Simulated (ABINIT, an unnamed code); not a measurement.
## MoP (P-6m2): phonons by linear response

Aim: the phonon dispersion of MoP (P-6m2), checked by a second program.

Method: DFT PBE, scalar-relativistic, plane waves, PseudoDojo norm-conserving pseudopotentials, in ABINIT 10.8.3.

## Step 1: Starting point

Symmetry: P-6m2, No. 187, hexagonal system. The conventional cell has a = 3.223 Å, b = 3.223 Å, c = 3.191 Å, α = 90.00°, β = 90.00°, γ = 120.00°. Mo has 6 P at 2.45 Å nearest. Nearest to P lie 6 Mo at 2.45 Å. Farther neighbours are not listed.

Coordinates:

```
Mo P
1.0
     3.22300    0.00000    0.00000
    -1.61150    2.79120    0.00000
     0.00000    0.00000    3.19100
Mo P
1 1
Direct
  0.00000 0.00000 0.00000
  0.33333 0.66667 0.50000
```

## Step 2: A probe with smearing

A first run with smearing and empty bands tells whether the crystal has a gap, which decides between fixed occupations and smearing later on.

Input file probe.abi:

```
# ground state
tolvrs 1.0d-08
prtden 1
prtwf 1

# basis, mesh and filling
ecut 36.0
ngkpt 6 6 6
nshiftk 1
shiftk 0.0 0.0 0.0
istwfk *1
occopt 7
tsmear 0.005
nband 16
nstep 100
diemac 9.0
prtebands 0
prtgsr 0

# cell and atoms
acell 6.0905873 6.0905873 6.030116064
rprim 
    1.0 0.0 0.0
    -0.5 0.8660254038 0.0
    0.0 0.0 1.0
ntypat 2
znucl 42 15
natom 2
typat 1 2
xred 
    0.0 0.0 0.0
    1/3 2/3 0.5
pp_dirpath "./pseudo"
pseudos "Mo.upf, P.upf"
```

Run with:

```sh
> OMP_NUM_THREADS=1 mpirun -n 16 abinit probe.abi > probe.log
```

Numbers of over 12 decimals in the logs are rounded to 6 here.

probe.abo, the main output file:

```text
[banners, grids, parts of the stress and lines that vanish by symmetry left out]
- input  file    -> probe.abi
- output file    -> probe.abo
- root for input  files -> probei
[...]
Symmetries : space group P-6 m 2 (#187); Bravais hP (primitive hexag.)
[...]
mpw =        2027          nfft =       46656          nkpt =          28
[...]
== DATASET  1 ==================================================================
[...]
-    --> not optimal distribution: autoparal keyword recommended in input file <--
[...]
cutoff_energies: {ecut:  36.0, pawecutdg:  -1.0, }
[...]
ETOT  1  -77.130457236571    -7.713E+01 1.390E-01 4.862E+02
 ETOT  2  -77.026762096047     1.037E-01 1.359E-02 1.183E+03
 ETOT  3  -77.252822666008    -2.261E-01 5.992E-03 5.663E-01
 ETOT  4  -77.252964120022    -1.415E-04 4.461E-03 1.917E-02
 ETOT  5  -77.252967716287    -3.596E-06 1.870E-03 9.759E-04
 ETOT  6  -77.252967922267    -2.060E-07 1.292E-03 1.396E-05
 ETOT  7  -77.252967924513    -2.247E-09 4.525E-04 2.930E-07
 ETOT  8  -77.252967924559    -4.525E-11 9.664E-04 9.155E-09
 At SCF step    8       vres2   =  9.16E-09 < tolvrs=  1.00E-08 =>converged.
[...]
sigma(1 1)= -1.01498834E-04  sigma(3 2)=  0.00000000E+00
  sigma(2 2)= -1.01498835E-04  sigma(3 1)=  0.00000000E+00
  sigma(3 3)= -7.77524900E-05  sigma(2 1)=  0.00000000E+00
[...]
convergence: {deltae: -4.525E-11, res2:  9.155E-09, residm:  9.664E-04, diffor: null, }
etotal    :  -7.72529679E+01
[...]
sigma(1 1)= -1.01498834E-04  sigma(3 2)=  0.00000000E+00
  sigma(2 2)= -1.01498835E-04  sigma(3 1)=  0.00000000E+00
  sigma(3 3)= -7.77524900E-05  sigma(2 1)=  0.00000000E+00
[...]
- sigma(1 1)= -2.98619880E+00  sigma(3 2)=  0.00000000E+00
- sigma(2 2)= -2.98619882E+00  sigma(3 1)=  0.00000000E+00
- sigma(3 3)= -2.28755723E+00  sigma(2 1)=  0.00000000E+00
[...]
fcart      0.0000000000E+00  0.0000000000E+00 -0.0000000000E+00
           strten     -1.0149883430E-04 -1.0149883474E-04 -7.7752489997E-05
================================================================================

[key lines of the parts left out:]
pressure_GPa:   2.7533E+00
```

Elapsed: 3.7 s, on 16 MPI ranks of Arm Neoverse V2, shared host; 57 s of CPU time.

This step gave:

```yaml
volume_per_atom: 14.35 Å³
pressure: 2.753 GPa
gap_on_the_k_mesh: 0 eV
```

No gap opens on this mesh, so smearing is kept; the printed pressure holds the stress of the finite basis too.

## Step 3: Relaxation

The harmonic expansion needs vanishing forces, and a free crystal bears no stress, so cell and atoms are brought to rest. Stress is more sensitive to the basis than forces are: the last 3 Ha under the cutoff are smoothed with ecutsm, and the cutoff is raised above that of the later runs.

Input file relax.abi:

```
# relaxation
ionmov 2
optcell 2
dilatmx 1.08
ntime 40
tolmxf 1.0d-05
tolvrs 1.0d-14
prtwf 0
prtden 0
chksymtnons 0

# basis, mesh and filling
ecut 44.0
ecutsm 3.0
ngkpt 9 9 8
nshiftk 1
shiftk 0.0 0.0 0.0
istwfk *1
occopt 7
tsmear 0.01
nband 16
nstep 100
diemac 1000000.0
prtebands 0
prtgsr 0

# cell and atoms
acell 6.0905873 6.0905873 6.030116064
rprim 
    1.0 0.0 0.0
    -0.5 0.8660254038 0.0
    0.0 0.0 1.0
ntypat 2
znucl 42 15
natom 2
typat 1 2
xred 
    0.0 0.0 0.0
    1/3 2/3 0.5
pp_dirpath "./pseudo"
pseudos "Mo.upf, P.upf"
```

Run with:

```sh
> OMP_NUM_THREADS=1 mpirun -n 16 abinit relax.abi > relax.log
```

relax.abo, the main output file:

```text
[banners, grids, parts of the stress and lines that vanish by symmetry left out]
- input  file    -> relax.abi
- output file    -> relax.abo
- root for input  files -> relaxi
[...]
Symmetries : space group P-6 m 2 (#187); Bravais hP (primitive hexag.)
[...]
mpw =        3426          nfft =       64000          nkpt =          60
[...]
== DATASET  1 ==================================================================
[...]
cutoff_energies: {ecut:  44.0, pawecutdg:  -1.0, }
[...]
ETOT  1  -77.132701978030    -7.713E+01 9.953E-02 6.524E+02
 ETOT  2  -77.084276505841     4.843E-02 1.734E-02 1.219E+03
 ETOT  3  -77.253782933092    -1.695E-01 1.282E-02 9.430E-01
 ETOT  4  -77.253943469143    -1.605E-04 5.434E-03 1.279E-02
 ETOT  5  -77.253945243186    -1.774E-06 3.985E-03 3.417E-04
[...]
At SCF step   12       vres2   =  2.60E-17 < tolvrs=  1.00E-14 =>converged.
[...]
sigma(1 1)= -1.08026571E-04  sigma(3 2)=  0.00000000E+00
  sigma(2 2)= -1.08026572E-04  sigma(3 1)=  0.00000000E+00
  sigma(3 3)= -8.92272301E-05  sigma(2 1)=  0.00000000E+00
[...]
convergence: {deltae:  1.023E-12, res2:  2.603E-17, residm:  2.937E-04, diffor: null, }
etotal    :  -7.72539453E+01
[...]
ETOT  1  -77.250669588760    -7.725E+01 1.966E-04 2.590E+01
[...]
At SCF step   11       vres2   =  6.45E-17 < tolvrs=  1.00E-14 =>converged.
[...]
sigma(1 1)= -4.12792245E-05  sigma(3 2)=  0.00000000E+00
  sigma(2 2)= -4.12792249E-05  sigma(3 1)=  0.00000000E+00
  sigma(3 3)= -9.81065493E-06  sigma(2 1)=  0.00000000E+00
[...]
convergence: {deltae:  1.705E-13, res2:  6.447E-17, residm:  1.223E-05, diffor: null, }
etotal    :  -7.72540646E+01
[...]
ETOT  1  -77.253284771445    -7.725E+01 1.209E-05 6.114E+00
[...]
At SCF step   10       vres2   =  2.18E-16 < tolvrs=  1.00E-14 =>converged.
[...]
sigma(1 1)= -8.38749640E-06  sigma(3 2)=  0.00000000E+00
  sigma(2 2)= -8.38749683E-06  sigma(3 1)=  0.00000000E+00
  sigma(3 3)=  1.82680657E-05  sigma(2 1)=  0.00000000E+00
[...]
convergence: {deltae: -6.963E-13, res2:  2.180E-16, residm:  5.048E-06, diffor: null, }
etotal    :  -7.72540827E+01
[...]
ETOT  1  -77.254065022669    -7.725E+01 1.598E-02 1.661E-01
[...]
At SCF step    9       vres2   =  8.18E-16 < tolvrs=  1.00E-14 =>converged.
[...]
sigma(1 1)= -2.12604949E-06  sigma(3 2)=  0.00000000E+00
  sigma(2 2)= -2.12604992E-06  sigma(3 1)=  0.00000000E+00
  sigma(3 3)=  1.54506501E-05  sigma(2 1)=  0.00000000E+00
[...]
convergence: {deltae: -9.948E-14, res2:  8.175E-16, residm:  5.066E-05, diffor: null, }
etotal    :  -7.72540857E+01
[...]
ETOT  1  -77.254078840809    -7.725E+01 7.679E-05 7.336E-02
[...]
At SCF step    9       vres2   =  6.04E-16 < tolvrs=  1.00E-14 =>converged.
[...]
sigma(1 1)=  1.57128852E-06  sigma(3 2)=  0.00000000E+00
  sigma(2 2)=  1.57128810E-06  sigma(3 1)=  0.00000000E+00
  sigma(3 3)=  3.50143049E-06  sigma(2 1)=  0.00000000E+00
[...]
convergence: {deltae: -1.307E-12, res2:  6.039E-16, residm:  5.677E-07, diffor: null, }
etotal    :  -7.72540878E+01
[...]
ETOT  1  -77.254086012804    -7.725E+01 2.217E-06 1.334E-02
[...]
At SCF step    9       vres2   =  1.23E-16 < tolvrs=  1.00E-14 =>converged.
[...]
sigma(1 1)=  4.23262990E-07  sigma(3 2)=  0.00000000E+00
  sigma(2 2)=  4.23262565E-07  sigma(3 1)=  0.00000000E+00
  sigma(3 3)=  4.63577225E-07  sigma(2 1)=  0.00000000E+00
[...]
convergence: {deltae: -8.242E-13, res2:  1.231E-16, residm:  2.536E-07, diffor: null, }
etotal    :  -7.72540878E+01
[...]
ETOT  1  -77.254087704450    -7.725E+01 3.741E-07 1.035E-03
[...]
ETOT  7  -77.254087841574     8.527E-13 3.430E-07 1.844E-13
 ETOT  8  -77.254087841573     8.527E-14 3.170E-07 2.510E-15
 At SCF step    8       vres2   =  2.51E-15 < tolvrs=  1.00E-14 =>converged.
[...]
sigma(1 1)=  1.94515529E-08  sigma(3 2)=  0.00000000E+00
  sigma(2 2)=  1.94511279E-08  sigma(3 1)=  0.00000000E+00
  sigma(3 3)= -3.07290315E-09  sigma(2 1)=  0.00000000E+00
[...]
convergence: {deltae:  8.527E-14, res2:  2.510E-15, residm:  3.170E-07, diffor: null, }
etotal    :  -7.72540878E+01
[...]
At Broyd/MD step   7, gradients are converged :
[...]
sigma(1 1)=  1.94515529E-08  sigma(3 2)=  0.00000000E+00
  sigma(2 2)=  1.94511279E-08  sigma(3 1)=  0.00000000E+00
  sigma(3 3)= -3.07290315E-09  sigma(2 1)=  0.00000000E+00
[...]
- sigma(1 1)=  5.72284444E-04  sigma(3 2)=  0.00000000E+00
- sigma(2 2)=  5.72271942E-04  sigma(3 1)=  0.00000000E+00
- sigma(3 3)= -9.04079320E-05  sigma(2 1)=  0.00000000E+00
[...]
fcart      3.5146481012E-28  2.0291830273E-28 -0.0000000000E+00
           strten      1.9451552901E-08  1.9451127944E-08 -3.0729031490E-09
================================================================================

[key lines of the parts left out:]
pressure_GPa:  -3.5138E-04
Total energy (etotal) [Ha]= -7.72540878415734E+01
```

Run time: 45 s. Hardware: 16 MPI ranks; 12 min of CPU time.

Step by step:

```tsv
step	energy less that of the first step (eV)	largest force (eV/Å)	volume (Å³)
1	0.0000	0.0000	28.71
2	-0.0032	0.0000	28.97
3	-0.0037	0.0000	29.10
4	-0.0038	0.0000	29.11
5	-0.0039	0.0000	29.12
6	-0.0039	0.0000	29.11
7	-0.0039	0.0000	29.11
```

```tsv
conventional cell, symmetrised	before	after	change
a (Å)	3.223	3.243	+0.6 %
b (Å)	3.223	3.243	+0.6 %
c (Å)	3.191	3.195	+0.1 %
volume (Å³/atom)	14.35	14.55	+1.4 %
```

The relaxed structure:

```cif
data_structure
_symmetry_space_group_name_H-M 'P 1'
_symmetry_Int_Tables_number 1
_cell_length_a 3.2433
_cell_length_b 3.2433
_cell_length_c 3.1954
_cell_angle_alpha 90.000
_cell_angle_beta 90.000
_cell_angle_gamma 120.000
_cell_volume 29.11
loop_
_atom_site_label
_atom_site_type_symbol
_atom_site_fract_x
_atom_site_fract_y
_atom_site_fract_z
_atom_site_occupancy
Mo1 Mo 0.00000 0.00000 0.00000 1
P2 P 0.33333 0.66667 0.50000 1
```

Read from the output:

```
volume per atom : 14.55 Å³
pressure        : -3.51e-4 GPa
```

The volume changes by +1.4 % in this run and stands +1.4 % from the first cell.

## Step 4: Self-consistent run for the response

First-order wavefunctions inherit every error of the ground state, hence the very tight tolvrs. Smearing stays on, as the first look found no gap above 0.3 eV.

Input file gs.abi:

```
# ground state
tolvrs 1.0d-16
prtden 1
prtwf 1

# basis, mesh and filling
ecut 36.0
ngkpt 10 10 8
nshiftk 1
shiftk 0.0 0.0 0.0
istwfk *1
occopt 7
tsmear 0.01
nband 16
nstep 100
diemac 1000000.0
prtebands 0
prtgsr 0

# cell and atoms
acell 6.128966874 6.128966874 6.038432624
rprim 
    1.0 0.0 0.0
    -0.5 0.8660254038 0.0
    0.0 0.0 1.0
ntypat 2
znucl 42 15
natom 2
typat 1 2
xred 
    0.0 0.0 0.0
    1/3 2/3 0.5
pp_dirpath "./pseudo"
pseudos "Mo.upf, P.upf"
```

Run with:

```sh
> OMP_NUM_THREADS=1 mpirun -n 16 abinit gs.abi > gs.log
```

gs.abo, the main output file:

```text
[banners, grids, parts of the stress and lines that vanish by symmetry left out]
- input  file    -> gs.abi
- output file    -> gs.abo
- root for input  files -> gsi
[...]
Symmetries : space group P-6 m 2 (#187); Bravais hP (primitive hexag.)
[...]
mpw =        2063          nfft =       46656          nkpt =          70
[...]
== DATASET  1 ==================================================================
[...]
cutoff_energies: {ecut:  36.0, pawecutdg:  -1.0, }
[...]
ETOT  1  -77.131277651659    -7.713E+01 1.206E-01 4.883E+02
 ETOT  2  -77.072493078837     5.878E-02 3.177E-02 9.389E+02
 ETOT  3  -77.253906580096    -1.814E-01 1.523E-02 6.926E-01
 ETOT  4  -77.254084158281    -1.776E-04 3.372E-03 7.643E-03
 ETOT  5  -77.254085605457    -1.447E-06 2.199E-03 2.108E-04
[...]
ETOT 11  -77.254085653144     3.979E-13 2.478E-04 2.319E-14
 ETOT 12  -77.254085653145    -9.095E-13 2.722E-04 1.315E-17
 At SCF step   12       vres2   =  1.31E-17 < tolvrs=  1.00E-16 =>converged.
[...]
sigma(1 1)=  1.26361474E-05  sigma(3 2)=  0.00000000E+00
  sigma(2 2)=  1.26361470E-05  sigma(3 1)=  0.00000000E+00
  sigma(3 3)=  1.60976754E-05  sigma(2 1)=  0.00000000E+00
[...]
convergence: {deltae: -9.095E-13, res2:  1.315E-17, residm:  2.722E-04, diffor: null, }
etotal    :  -7.72540857E+01
[...]
sigma(1 1)=  1.26361474E-05  sigma(3 2)=  0.00000000E+00
  sigma(2 2)=  1.26361470E-05  sigma(3 1)=  0.00000000E+00
  sigma(3 3)=  1.60976754E-05  sigma(2 1)=  0.00000000E+00
[...]
- sigma(1 1)=  3.71768293E-01  sigma(3 2)=  0.00000000E+00
- sigma(2 2)=  3.71768280E-01  sigma(3 1)=  0.00000000E+00
- sigma(3 3)=  4.73609961E-01  sigma(2 1)=  0.00000000E+00
[...]
fcart      7.0292962021E-28  4.0583660544E-28 -0.0000000000E+00
           strten      1.2636147434E-05  1.2636147009E-05  1.6097675386E-05
================================================================================

[key lines of the parts left out:]
pressure_GPa:  -4.0572E-01
```

Run time: 7.7 s. Hardware: 16 MPI ranks.

Read from the output:

* pressure: -0.4057 GPa

The cell stands at -0.41 GPa: the relaxation ran with a smoothed and higher cutoff and on another k mesh.

[end of part 1 of 4]

[Host names and launcher messages were left out of these logs when they were recorded.]

[Logs are printed without paths, hosts, clocks, repeated set-up lines and the standing remarks that a program may print on its own settings, such as how far it seeks lower states.]

[Hosts, paths, dates, database ids (printed as entryN), source tags and the programs' standing remarks are cut or masked in the printed files.]
